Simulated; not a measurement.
# The false plateau in GW convergence: Te (P3_121)

Can the band sum of G0W0 be converged at a fixed screening cutoff? A test on Te (P3_121).

Calculated with an electronic-structure code; G0W0 on PBE, plane waves, PAW; PAW set soft_1.

This is a report of a sequence of runs, with most program output left out.

**1. The starting structure**

It takes space group P3_121 (No. 152, trigonal). Conventional cell: a = 4.457 Å, b = 4.457 Å, c = 5.929 Å, α = 90.00°, β = 90.00°, γ = 120.00°. Nearest to Te lie 2 Te at 2.84 Å.

The cell and positions come from the Crystallography Open Database and are kept as given unless a step says otherwise. Spin-orbit coupling is left out unless a step names it.

**2. 81 empty bands, screening to 50 eV**

G0W0 replaces the xc potential by the self-energy, built once from these orbitals. Only a window of levels is corrected, while the sums run over the empty bands that the input names. This step takes PAW set soft_1 files.

Input file input.yaml:

```yaml
crystal:
  lattice:
    - [4.4572, 0.0, 0.0]
    - [-2.2286, 3.8600484297, 0.0]
    - [0.0, 0.0, 5.929]
  atoms:
    - { symbol: Te, position: [0.2633, 0.0, 0.3333333333] }
    - { symbol: Te, position: [0.0, 0.2633, 0.6666666667] }
    - { symbol: Te, position: [0.7367, 0.7367, 0.0] }
kpoints:
  mp_grid: { grid: [6, 6, 4] }
hamiltonian:
  xc: pbe
  pseudopotentials: { kind: paw, paw: { folder: soft_1 } }
scf:
  occupations: { method: fixed }
gw:
  n_empty_bands: 81
  ecut_chi: 50
  qp_bands: [v2, c2]
  qp_kpoints: band_edges
  screening: { model: contour_deformation }
```

Started as:

```
dft run input.yaml --threads 2 --pin off --max-ram 92160MiB --backend cuda --events-out ev --progress --plain --runs-dir out --devices 1 --max-vram 13GiB
```

Wall time 12 s (1 × NVIDIA H100 80GB HBM3 (shared by 6 runs) with 2 threads of AMD EPYC 7R13 (Zen 3), shared host); peak memory 1.1 GiB; 16 s of CPU time.

This step gave:

```
bands summed                                 : 105
RPA ε∞ on this mesh (eigenvalues)            : 48.62, 333.9, 333.9
plane waves in the screening matrix          : 97
q-points in the mesh                         : 144
G0W0 gap on the mesh                         : 0.3433 eV
k of the valence top                         : 0.3333, 0.3333, -0.5
k of the conduction bottom                   : 0.3333, 0.3333, -0.5
starting gap on the mesh                     : 0.1831 eV
Z at the valence top                         : 0.7220
Z at the conduction bottom                   : 0.7264
least direct G0W0 gap on the computed points : 0.3433 eV
```

The gap on the mesh goes from 0.18 eV to 0.34 eV, a correction of +0.16 eV. The program marks an edge row as in doubt. Between the two edge states, bare exchange in place of the xc potential would open the gap by 3.74 eV, and correlation takes back 3.58 eV.

**3. 425 empty bands, screening to 50 eV**

input.yaml: that of step 2 with these lines changed.

```diff
@@ -17,3 +17,3 @@
 gw:
-  n_empty_bands: 81
+  n_empty_bands: 425
   ecut_chi: 50
```

Wall time 26 s (1 × NVIDIA H100 80GB HBM3 (shared by 6 runs) with 2 threads); peak memory 1.7 GiB.

This step gave:

| Item | Value |
| --- | --- |
| bands summed | 449 |
| RPA ε∞ on this mesh (eigenvalues) | 48.72, 334.3, 334.3 |
| plane waves in the screening matrix | 97 |
| G0W0 gap on the mesh | 0.3790 eV |
| k of the valence top | 0.3333, 0.3333, -0.5 |
| k of the conduction bottom | 0.3333, 0.3333, -0.5 |
| starting gap on the mesh | 0.1831 eV |
| least direct G0W0 gap on the computed points | 0.3790 eV |

Against the run with 6×6×4 mesh, 81 empty bands, screening to 50 eV, PAW set soft_1 files, the gap moves by +0.04 eV.

**4. 231 empty bands, screening to 100 eV**

Bands and screening cutoff are moved together, since each hides the error of the other.

input.yaml: that of step 3 with these lines changed.

```diff
@@ -17,4 +17,4 @@
 gw:
-  n_empty_bands: 425
-  ecut_chi: 50
+  n_empty_bands: 231
+  ecut_chi: 100
   qp_bands: [v2, c2]
```

Wall time 22 s (1 × NVIDIA H100 80GB HBM3 (shared by 6 runs) with 2 threads); peak memory 1.5 GiB.

The G0W0 gap on the mesh is 0.424 eV.

**5. 1203 empty bands, screening to 100 eV**

input.yaml: that of step 4 with these lines changed.

```diff
@@ -17,3 +17,3 @@
 gw:
-  n_empty_bands: 231
+  n_empty_bands: 1203
   ecut_chi: 100
```

Elapsed: 2.5 min, on 1 × NVIDIA H100 80GB HBM3 (shared by 6 runs) with 2 threads; peak memory 3.8 GiB; 4.6 min of CPU time.

The G0W0 gap on the mesh is 0.400 eV.

**6. 81 empty bands, screening to 150 eV**

input.yaml: that of step 5 with these lines changed.

```diff
@@ -17,4 +17,4 @@
 gw:
-  n_empty_bands: 1203
-  ecut_chi: 100
+  n_empty_bands: 81
+  ecut_chi: 150
   qp_bands: [v2, c2]
```

Elapsed: 13 s, on 1 × NVIDIA H100 80GB HBM3 (shared by 6 runs) with 2 threads; peak memory 1.8 GiB; 21 s of CPU time.

The G0W0 gap on the mesh is 0.402 eV.

**7. 425 empty bands, screening to 150 eV**

input.yaml: that of step 6 with these lines changed.

```diff
@@ -17,3 +17,3 @@
 gw:
-  n_empty_bands: 81
+  n_empty_bands: 425
   ecut_chi: 150
```

Elapsed: 43 s, on 1 × NVIDIA H100 80GB HBM3 (shared by 6 runs) with 2 threads; peak memory 2.2 GiB.

The G0W0 gap on the mesh is 0.402 eV.

**8. 755 empty bands, screening to 220 eV**

input.yaml: that of step 7 with these lines changed.

```diff
@@ -17,4 +17,4 @@
 gw:
-  n_empty_bands: 425
-  ecut_chi: 150
+  n_empty_bands: 755
+  ecut_chi: 220
   qp_bands: [v2, c2]
```

Run time: 2 min. Hardware: 1 × NVIDIA H100 80GB HBM3 (shared by 6 runs) with 2 threads; peak memory 4.1 GiB.

The G0W0 gap on the mesh is 0.494 eV.

**9. 231 empty bands, screening to 300 eV**

input.yaml: that of step 8 with these lines changed.

```diff
@@ -17,4 +17,4 @@
 gw:
-  n_empty_bands: 755
-  ecut_chi: 220
+  n_empty_bands: 231
+  ecut_chi: 300
   qp_bands: [v2, c2]
```

Elapsed: 50 s, on 1 × NVIDIA H100 80GB HBM3 (shared by 6 runs) with 2 threads; peak memory 6.5 GiB.

The G0W0 gap on the mesh is 0.428 eV.

**10. 1203 empty bands, screening to 300 eV**

input.yaml: that of step 9 with these lines changed.

```diff
@@ -17,3 +17,3 @@
 gw:
-  n_empty_bands: 231
+  n_empty_bands: 1203
   ecut_chi: 300
```

Wall time 4.5 min (1 × NVIDIA H100 80GB HBM3 (shared by 6 runs) with 2 threads); peak memory 8 GiB.

The G0W0 gap on the mesh is 0.475 eV.

**11. The grid**

Start PBE, 6×6×4 mesh. Times are wall times on 1 × NVIDIA H100 80GB HBM3 (shared by 6 runs) with 2 threads of AMD EPYC 7R13 (Zen 3), shared host, good to a factor of about two.

```csv
cutoff (eV),plane waves at q = 0,bands summed,gap (eV),Σc valence (eV),Σc conduction (eV),time
50,97,105,0.343,0.97,-2.61,12 s
50,97,449,0.379,0.73,-2.82,26 s
100,237,255,0.424,0.56,-2.94,22 s
100,237,1227,0.400,0.46,-3.06,2.5 min
150,449,105,0.402,0.88,-2.65,13 s
150,449,449,0.402,0.45,-3.08,43 s
220,759,779,0.494,0.26,-3.17,2 min
300,1229,255,0.428,0.53,-2.97,50 s
300,1229,1227,0.475,0.25,-3.20,4.5 min
```

**12. Summary of results**

| Property | Result |
| --- | --- |
| 105 bands, 50 eV | 0.343 eV |
| 449 bands, 50 eV | 0.379 eV |
| 255 bands, 100 eV | 0.424 eV |
| 1227 bands, 100 eV | 0.400 eV |
| 105 bands, 150 eV | 0.402 eV |
| 449 bands, 150 eV | 0.402 eV |
| 779 bands, 220 eV | 0.494 eV |
| 255 bands, 300 eV | 0.428 eV |
| 1227 bands, 300 eV | 0.475 eV |
| mesh and start | 6×6×4, PBE |

In words: At 50 eV, going from 105 to 449 bands moves the gap by +0.04 eV. At 100 eV, going from 255 to 1227 bands moves the gap by −0.02 eV. At 150 eV, going from 105 to 449 bands moves the gap by −0.001 eV. At 300 eV, going from 255 to 1227 bands moves the gap by +0.05 eV. At 105 bands, raising the cutoff from 50 to 150 eV moves it by +0.06 eV. At 449 bands, raising the cutoff from 50 to 150 eV moves it by +0.02 eV. At 255 bands, raising the cutoff from 100 to 300 eV moves it by +0.004 eV. At 1227 bands, raising the cutoff from 100 to 300 eV moves it by +0.07 eV. Gaps are over the mesh's points; an edge off the mesh would be missed. A low cutoff hides what high bands add, so a band series at one cutoff can look settled before the gap is. The 6×6×4 mesh is coarse for this cell (its supercell is 24 Å along the shortest edge). The RPA ε∞ on it, from the PBE start, is 48.50 and 333.68; such meshes misread the long-range screening, most where the gap is narrow. With atoms this heavy and so narrow a gap, spin-orbit coupling can invert the bands. These scalar-relativistic gaps are then model values, not to be set against experiment, and a spin-orbit change taken from DFT can't simply be added. On this mesh the RPA ε∞ passes 90, more than nearly any semiconductor shows; a coarse mesh does this where one point with a narrow direct gap carries much weight. The screening is then too strong, and the G0W0 gap should not be taken as the material's. The program marks a band-edge row as in doubt, so the gap is less sure than its digits.

[Paths, hosts, dates, memory and timing lines, banners, echoed tables and standing remarks are left out of the program output.]

[Logs are printed without paths, hosts, clocks, repeated set-up lines and the standing remarks that a program may print on its own settings, such as how far it seeks lower states.]

[Runs of the session that timed out or met a known fault of the program may be left out.]

[Cells called generated may have been cut or substituted from an entry of the Crystallography Open Database or the Materials Project.]

[Hosts, paths, dates, database ids (printed as entryN), source tags and the programs' standing remarks are cut or masked in the printed files.]
